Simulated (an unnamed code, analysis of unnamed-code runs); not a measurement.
## Charge state +2 of V_O in Al2O3 (R-3c)

Aim: the structure, spin and electronic states of V_O in Al2O3 (R-3c) with charge +2. The model is a cell of 80 host atoms with 1 O taken out.

Main program and level: unnamed code; plane-wave PAW DFT, PBE; relaxation and single points of a defect supercell at fixed charge in a uniform background.

## 1. Set-up

The cell holds 79 atoms: 32 Al and 47 O. Cell: a = 10.361 Å, b = 10.361 Å, c = 10.361 Å, α = 55.3°, β = 55.3°, γ = 55.3°. It derives from Al2O3 (space group R-3c). Nearest the centre at fractional (0.625, 0.278, 0.472): Al2 at 1.87 Å, Al41 at 1.87 Å, Al52 at 1.99 Å, Al53 at 1.99 Å, O79 at 2.55 Å, O16 at 2.55 Å, O18 at 2.65 Å, O57 at 2.65 Å. The cell carries charge +2.

Coordinates:

```xyz
79
Lattice="4.8079 2.7758 8.7484 -4.8079 2.7758 8.7484 0.0000 -5.5517 8.7484" Properties=species:S:1:pos:R:3 pbc="T T T"
Al    0.0000    0.0000    8.5020
Al    0.0000    0.0000   11.1819
Al    0.0000    0.0000    1.9407
Al    0.0000    0.0000    4.6206
O     0.9320   -1.3879    5.4678
O     1.6680    0.1132    7.6549
O    -1.6680   -0.1132    5.4678
O     0.7360    1.5011    5.4678
O    -0.7360   -1.5011    7.6549
O    -0.9320    1.3879    7.6549
Al    0.0000   -2.7758   12.8762
Al    0.0000   -2.7758   15.5562
Al    0.0000   -2.7758    6.3149
Al    0.0000   -2.7758    8.9948
O     0.9320   -4.1637    9.8420
O     1.6680   -2.6626   12.0291
O    -1.6680   -2.8890    9.8420
O     0.7360   -1.2747    9.8420
O    -0.7360   -4.2769   12.0291
O    -0.9320   -1.3879   12.0291
Al   -2.4039    1.3879   12.8762
Al   -2.4039    1.3879   15.5562
Al   -2.4039    1.3879    6.3149
Al   -2.4039    1.3879    8.9948
O    -1.4719    0.0000    9.8420
O    -0.7360    1.5011   12.0291
O    -4.0719    1.2747    9.8420
O    -1.6680    2.8890    9.8420
O    -3.1399   -0.1132   12.0291
O    -3.3360    2.7758   12.0291
Al   -2.4039   -1.3879   17.2504
Al   -2.4039   -1.3879   19.9304
Al   -2.4039   -1.3879   10.6891
Al   -2.4039   -1.3879   13.3691
O    -1.4719   -2.7758   14.2162
O    -0.7360   -1.2747   16.4033
O    -4.0719   -1.5011   14.2162
O    -1.6680    0.1132   14.2162
O    -3.1399   -2.8890   16.4033
O    -3.3360    0.0000   16.4033
Al    2.4039    1.3879   12.8762
Al    2.4039    1.3879   15.5562
Al    2.4039    1.3879    6.3149
Al    2.4039    1.3879    8.9948
O     3.3360    0.0000    9.8420
O     4.0719    1.5011   12.0291
O     0.7360    1.2747    9.8420
O     3.1399    2.8890    9.8420
O     1.4719    2.7758   12.0291
Al    2.4039   -1.3879   17.2504
Al    2.4039   -1.3879   19.9304
Al    2.4039   -1.3879   10.6891
Al    2.4039   -1.3879   13.3691
O     3.3360   -2.7758   14.2162
O     4.0719   -1.2747   16.4033
O     0.7360   -1.5011   14.2162
O     3.1399    0.1132   14.2162
O     1.6680   -2.8890   16.4033
O     1.4719    0.0000   16.4033
Al    0.0000    2.7758   17.2504
Al    0.0000    2.7758   19.9304
Al    0.0000    2.7758   10.6891
Al    0.0000    2.7758   13.3691
O     0.9320    1.3879   14.2162
O     1.6680    2.8890   16.4033
O    -1.6680    2.6626   14.2162
O     0.7360    4.2769   14.2162
O    -0.7360    1.2747   16.4033
O    -0.9320    4.1637   16.4033
Al    0.0000    0.0000   21.6246
Al    0.0000    0.0000   24.3046
Al    0.0000    0.0000   15.0633
Al    0.0000    0.0000   17.7433
O     0.9320   -1.3879   18.5904
O     1.6680    0.1132   20.7775
O    -1.6680   -0.1132   18.5904
O     0.7360    1.5011   18.5904
O    -0.7360   -1.5011   20.7775
O    -0.9320    1.3879   20.7775
```

Known beforehand: the electronic dielectric constant, (3.29, 3.29, 3.26), and the static one, (9.66, 9.66, 11.75), from a response run on this crystal (DFPT, PBEsol) at that run's own cell.

The cell's shortest repeat is 9.6 Å.

## 2. Relaxation, PBE

Each atom starts 0.05 Å or so off its site in a random direction: a symmetric start keeps its symmetry, and would miss off-centre moves and Jahn–Teller distortions. Forces are taken at the zone centre alone. The cell holds 2 electrons fewer than the neutral one, with a uniform background that keeps it neutral on the whole.

Input file qp2.relax_smeared/input.yaml:

```yaml
crystal:
  lattice:
    - [2.40394176, 1.38791642, 4.3742071]
    - [-2.40394176, 1.38791642, 4.3742071]
    - [0.0, -2.77583285, 4.3742071]
  atoms:
    - { symbol: Al, position: [0.64788771, 0.64788771, 0.64788771] }
    - { symbol: Al, position: [0.85211229, 0.85211229, 0.85211229] }
    - { symbol: Al, position: [0.14788771, 0.14788771, 0.14788771] }
    - { symbol: Al, position: [0.35211229, 0.35211229, 0.35211229] }
    - { symbol: O, position: [0.44385086, 0.05614914, 0.75] }
    - { symbol: O, position: [0.94385086, 0.25, 0.55614914] }
    - { symbol: O, position: [0.05614914, 0.75, 0.44385086] }
    - { symbol: O, position: [0.75, 0.44385086, 0.05614914] }
    - { symbol: O, position: [0.25, 0.55614914, 0.94385086] }
    - { symbol: O, position: [0.55614914, 0.94385086, 0.25] }
  supercell: [2, 2, 2]
  defects: [{ vacancy: 48 }]
total_charge: 2
basis:
  ecutwfc: 420
  xc_grid: 2
hamiltonian:
  xc: pbe
  pseudopotentials: { kind: paw, paw: { folder: soft_1 } }
kpoints:
  mp_grid: { grid: [1, 1, 1] }
scf:
  occupations: { method: fermi_dirac, width: 0.01 }
  max_iter: 60
output:
  forces: true
  charged_corrections: { epsilon: [3.29, 3.29, 3.26], static_epsilon: [9.66, 9.66, 11.75] }
relax:
  f_tol: 0.01
  max_steps: 80
  random_displacement: { amplitude: 0.05, seed: 6127 }
checkpoint:
  write: "../qp2.relax_smeared.run"
  compress: false
  write_wavefunctions: true
  write_every: 100000
```

Run with:

```
> dft run input.yaml --threads 4 --pin off --max-ram 11304MiB --backend cpu --events-out ev --progress --plain --runs-dir out
```

Numbers of over 12 decimals in the logs are rounded to 6 here.

Log:

```text
[... repeated set-up lines and file paths are left out, and long positions are rounded to six places ...]
Engine: dft, aarch64-unknown-linux-gnu
Pseudopotentials: kind: paw
Pseudopotential: Al, paw, valence charge 3, recommended cutoff 420 eV (normal), soft_1/Al.paw
Pseudopotential: O, paw, valence charge 6, recommended cutoff 420 eV (normal), soft_1/O.paw
Functional definition: PBE
  parameter kappa = 0.804
  parameter beta = 0.066725
  exchange = pbe_x(kappa = kappa, mu = beta*pi^2/3)
  correlation = pbe_c(beta = beta)
Crystal: 79 atoms, lattice volume = 700.532 Å³
Basis set: ecut = 420 eV, 13721 PW (Γ), exchange–correlation on 144×144×144 points (8 copies of the dense FFT grid, shifted against one another)
Bands: 267, of which v1, the nominal top of the filled ones, is band 188 counted from 1 (187 counted from 0)
Symmetry: 1 space group operations
k-points: 1
Non-local potential: Al, projectors of the file, l = 0: 2, l = 1: 2, l = 2: 1
Non-local potential: O, projectors of the file, l = 0: 2, l = 1: 2, l = 2: 1
PAW form: soft (Blöchl's): semilocal exchange-correlation on the pseudo side does not see the compensation charge
PAW one-centre angular grid: Al, 110 points (default); XC on 64 Gauss nodes
PAW one-centre angular grid: O, 110 points (default); XC on 64 Gauss nodes
Initial density: superposition of atomic densities (chi_scale 0.1, normalization cell, long waves kept (reshape's long-wave potential 0.18 eV rms))
Initial wavefunctions: pseudopotential atomic-orbital guess
Functional: x = pbe(κ = 0.804, μ = 0.219515), c = pbe(β = 0.066725)
SCF iter   1: F=—  HF=-44036.915596 eV  |F-HF|=—  |Δ(HF+E_count)|=         —  Δρ=1.39e-1  dr2=1.32e2  ethr=3.10e-3  ⟨swp⟩=6.0  Hψ=1135  notcnv=0  defer=39
preconditioner: auto → Resta (q_TF=auto, 2.460 Å⁻¹)  ε∞=3.3  [insulator: Δε(μ)=3.583 eV  Ē_g=17.979 eV  σ=0.010 eV  W_gap=1.00  n_scr=174 (ndim 8)  ℏωp=27.2 eV  f_vac=0.000  D(μ)=0.00/eV (n_scr^D=0)  ε∞_Penn≈3.3]
SCF iter   2: F=—  HF=-44001.893566 eV  |F-HF|=—  |Δ(HF+E_count)|=    3.50e1  Δρ=4.46e-2  dr2=7.08e0  ethr=3.10e-3  ⟨swp⟩=3.0  Hψ=506  notcnv=0  defer=74
SCF iter   3: F=—  HF=-44000.906493 eV  |F-HF|=—  |Δ(HF+E_count)|=   9.87e-1  Δρ=2.34e-2  dr2=2.07e0  ethr=1.88e-3  ⟨swp⟩=2.0  Hψ=313  notcnv=0  defer=74
SCF iter   4: F=—  HF=-44000.826657 eV  |F-HF|=—  |Δ(HF+E_count)|=   7.98e-2  Δρ=1.90e-3  dr2=2.82e-2  ethr=5.51e-4  ⟨swp⟩=3.0  Hψ=378  notcnv=0  defer=74
SCF iter   5: F=—  HF=-44000.836874 eV  |F-HF|=—  |Δ(HF+E_count)|=   1.02e-2  Δρ=8.14e-4  dr2=6.35e-3  ethr=7.50e-6  ⟨swp⟩=3.0  Hψ=457  notcnv=0  defer=74
SCF iter   6: F=—  HF=-44000.836126 eV  |F-HF|=—  |Δ(HF+E_count)|=   7.47e-4  Δρ=2.11e-4  dr2=3.21e-4  ethr=1.69e-6  ⟨swp⟩=3.0  Hψ=339  notcnv=0  defer=74
SCF iter   7: F=—  HF=-44000.836930 eV  |F-HF|=—  |Δ(HF+E_count)|=   8.04e-4  Δρ=6.55e-5  dr2=2.80e-5  ethr=8.54e-8  ⟨swp⟩=2.0  Hψ=378  notcnv=0  defer=74
SCF iter   8: F=—  HF=-44000.836940 eV  |F-HF|=—  |Δ(HF+E_count)|=   9.92e-6  Δρ=1.92e-5  dr2=2.60e-6  ethr=6.65e-10  ⟨swp⟩=4.0  Hψ=788  notcnv=0
SCF iter   9: F=-44000.836940 eV  HF=-44000.836940 eV  |F-HF|=4.57e-8  |Δ(HF+E_count)|=   1.19e-7  Δρ=4.45e-6  dr2=1.23e-7  ethr=6.65e-10  ⟨swp⟩=3.0  Hψ=647  notcnv=0
SCF 1 converged in 9 iterations: F = -44000.836940 eV  dr2 = 1.23e-7
  greatest PAW one-centre occupation: 0.860 electrons in one spin orbital (limit 2), on the O atom at site 78 (counted from 0), in its partial waves of l = 0
relax step   1: F+E_penalty+E_count = -44000.83694043 eV  Δ(F+E_penalty+E_count) = +0.000e0 eV  max|allowed force component| = 3.732e0 eV/Å  Δτ_max = 0.0000 Å  (9 SCF iters, dr2 threshold 2.50e-6 eV, accepted)
[... the SCF cycles and remarks between the steps are left out from here to the last step ...]
relax step   2: F+E_penalty+E_count = -44004.22447390 eV  Δ(F+E_penalty+E_count) = -3.388e0 eV  max|allowed force component| = 1.686e0 eV/Å  Δτ_max = 0.1867 Å  (6 SCF iters, dr2 threshold 1.00e-4 eV, accepted)
relax step   3: F+E_penalty+E_count = -44005.48838699 eV  Δ(F+E_penalty+E_count) = -1.264e0 eV  max|allowed force component| = 6.475e-1 eV/Å  Δτ_max = 0.1892 Å  (6 SCF iters, dr2 threshold 1.00e-4 eV, accepted)
relax step   4: F+E_penalty+E_count = -44005.55923305 eV  Δ(F+E_penalty+E_count) = -7.085e-2 eV  max|allowed force component| = 8.596e-2 eV/Å  Δτ_max = 0.0514 Å  (5 SCF iters, dr2 threshold 6.19e-5 eV, accepted)
relax step   5: F+E_penalty+E_count = -44005.56183747 eV  Δ(F+E_penalty+E_count) = -2.604e-3 eV  max|allowed force component| = 8.692e-3 eV/Å  Δτ_max = 0.0083 Å  (5 SCF iters, dr2 threshold 4.62e-7 eV, accepted)
iter 1 solved again at ethr=8.01e-11 eV; its pass at ethr=3.10e-3 eV (dr2=3.01e-7 eV) is discarded
SCF iter   1: F=—  HF=-44005.561849 eV  |F-HF|=—  |Δ(HF+E_count)|=         —  Δρ=7.42e-6  dr2=2.99e-7  ethr=8.01e-11  ⟨swp⟩=1.0  Hψ=745  notcnv=0  defer=73
SCF iter   2: F=-44005.561838 eV  HF=-44005.561838 eV  |F-HF|=2.14e-8  |Δ(HF+E_count)|=   1.12e-5  Δρ=2.34e-6  dr2=4.88e-8  ethr=2.66e-11  ⟨swp⟩=2.0  Hψ=840  notcnv=0
SCF 6 converged in 2 iterations: F = -44005.561838 eV  dr2 = 4.88e-8
relax step   6: F+E_penalty+E_count = -44005.56183760 eV  Δ(F+E_penalty+E_count) = -1.277e-7 eV  max|allowed force component| = 8.675e-3 eV/Å  Δτ_max = 0.0000 Å  (2 SCF iters, accepted)
NSCF: frozen V_eff on 1 k-points
the band table was solved once a step of the walk had ended and its energy, with any forces and stress, was formed, with the checks that follow a solve (1252 applications of the Hamiltonian). They found nothing against the state; [...]
SCF converged after 2 iterations
Free energy (F): -44005.561838 eV
Harris-Foulkes:  -44005.561838 eV  (|F-HF|=2.14e-8)
Internal energy: -44005.561838 eV  (E = F + TS)
E sigma→0 (E₀):  -44005.561838 eV
Fermi energy:    9.093673 eV
--- Per-component energies (eV) ---
  E_band       = 360.923929
  E_kinetic    = 8890.146772
  E_local      = -16066.287779  (includes V_loc(G=0)·N_el)
  E_nonlocal   = 2745.173427
  E_hartree    = 6142.225616
  E_xc         = -4634.383822
  E_vxc        = -5315.549858  (∫ρ·V_xc dr)
  E_paw        = -22691.017117  (= ΣΔE_a)
  E_vpaw       = -2177.050792  (= ΣTr[D̂ρ^β])
  E_aug_tail   = 0.037106  (compensation charges beyond the density's cutoff)
  E_ewald      = -18391.456041
  E_smearing   = -0.000000  (= −TS)
  E_closure    = -0.000000  (closes the sum)
  E_deformation_potential = 35.997278  (in the stress; not in F)
  Σ components = -44005.561838   (vs F -44005.561838, Δ=0.00e0)
--- Forces (eV/Å), atoms counted from 1 ---
  atom   1  Al     0.00242524    -0.00270629     0.00867537
  atom   2  Al    -0.00085398     0.00124050     0.00831179
  [... 13 atoms left out ...]
  atom  16  O     -0.00139818    -0.00093982     0.00109844
  [... 1 atom left out ...]
  atom  18  O     -0.00542948     0.00189598    -0.00304324
  [... 22 atoms left out ...]
  atom  41  Al    -0.00053743     0.00197775    -0.00712097
  [... 10 atoms left out ...]
  atom  52  Al    -0.00073003     0.00110300     0.00156707
  atom  53  Al     0.00049066     0.00041182    -0.00191360
  [... 2 atoms left out ...]
  atom  56  O     -0.00044424    -0.00010445     0.00149530
  atom  57  O      0.00082533     0.00499405     0.00189091
  [... 6 atoms left out ...]
  atom  64  O      0.00132317     0.00216964     0.00473992
  [... 14 atoms left out ...]
  atom  79  O      0.00035181     0.00083694    -0.00101934
  max |Σ_I F_I| component: 7.75e-5 eV/Å
--- Charged-cell corrections in eV (Makov–Payne, q = +2.000 e, ε = [9.660, 9.660, 11.750]) ---
  F (periodic)     = -44005.561838  (uncorrected; the corrections below are reported, never added to it)
  E_corr1          = +0.908256  (monopole, q²α_M/2ε̄L, of the cell on which ε is isotropic)
  F Makov-Payne    = -44004.653581  (F + E_corr1; no measured alignment; for a localised charge, not one spread in a band: unchecked)
  no potential alignment in this run, which stands beside a crystal: run the host's input off dft write-host-input, and read the two finished runs by dft place-levels (neither reads a slab, a wire or a sheet, whose cell leaves a vacuum)
--- Band table (eV) ---
  k-point 0: bands = ["-11.7285", "-10.9062", "-10.8382", "-10.7508", [... 259 left out ...] "20.0090", "20.0966", "20.1036", "20.1663"]
--- Relaxed structure (6 steps of the walk, 6 accepted, 0 SCFs on fresh bases) ---
  F+E_penalty+E_count = -44005.56183760 eV   max|allowed force component| = 8.675e-3 eV/Å
  atoms:
    - { symbol: Al, position: [0.320818, 0.321386, 0.321197] }
    - { symbol: Al, position: [0.393846, 0.447658, 0.418151] }
    [... 13 atoms left out ...]
    - { symbol: O, position: [0.477929, 0.130107, 0.765079] }
    [... 1 atom left out ...]
    - { symbol: O, position: [0.378240, 0.225901, 0.527217] }
    [... 22 atoms left out ...]
    - { symbol: Al, position: [0.854898, 0.332395, 0.302896] }
    [... 10 atoms left out ...]
    - { symbol: Al, position: [0.565969, 0.056013, 0.585339] }
    - { symbol: Al, position: [0.682778, 0.165226, 0.694540] }
    [... 2 atoms left out ...]
    - { symbol: O, position: [0.532893, 0.371673, 0.711774] }
    - { symbol: O, position: [0.870512, 0.223341, 0.524650] }
    [... 6 atoms left out ...]
    - { symbol: O, position: [0.722534, 0.521793, 0.374038] }
    [... 14 atoms left out ...]
    - { symbol: O, position: [0.770844, 0.985453, 0.620456] }
```

Elapsed: 21 s, on 4 threads of Arm Neoverse V2, shared host; peak memory 0.94 GiB; 78 s of CPU time.

The steps of the relaxation:

```csv
step,energy less that of the first step (eV),largest force component (eV/Å)
1,0.0000,3.7324
2,-3.3875,1.6856
3,-4.6514,0.6475
4,-4.7223,0.0860
5,-4.7249,0.0087
6,-4.7249,0.0087
```

The atoms that moved most (Å, from the sites as typed, ahead of the random displacement, the mean shift of all atoms taken out):

| atom | dx | dy | dz | length |
| --- | --- | --- | --- | --- |
| Al2 | -0.254 | 0.017 | -0.161 | 0.302 |
| Al41 | 0.112 | 0.229 | 0.161 | 0.302 |
| Al52 | 0.052 | -0.133 | -0.126 | 0.190 |
| Al53 | 0.089 | -0.111 | 0.126 | 0.190 |
| O25 | -0.085 | -0.038 | -0.066 | 0.114 |
| O7 | 0.075 | 0.055 | 0.066 | 0.114 |
| O45 | -0.077 | -0.006 | 0.075 | 0.108 |
| O56 | 0.043 | 0.063 | -0.075 | 0.107 |

The largest force component ends at 0.0087 eV/Å, within the tolerance of 0.01 eV/Å. The energy fell by 4.72 eV, counted from the randomly displaced start.

Neighbours of the ideal centre at the end:

```
atom  distance (Å)
Al41         2.171
 Al2         2.179
Al53         2.179
Al52         2.180
 O79         2.442
 O16         2.447
 O57         2.584
 O18         2.590
 O45         2.644
 O56         2.649
```

(Part 1 of 2 ends here.)

[Logs are printed without paths, hosts, clocks, repeated set-up lines and the standing remarks that a program may print on its own settings, such as how far it seeks lower states.]

[Hosts, paths, dates, database ids (printed as entryN), source tags and the programs' standing remarks are cut or masked in the printed files.]

[A defect's name tells the site on which it was built; relaxed atoms can leave that site.]

[For some hosts the program warned that the k-mesh of the response run may be too coarse for force constants and the static dielectric constant; such warnings are not shown here.]
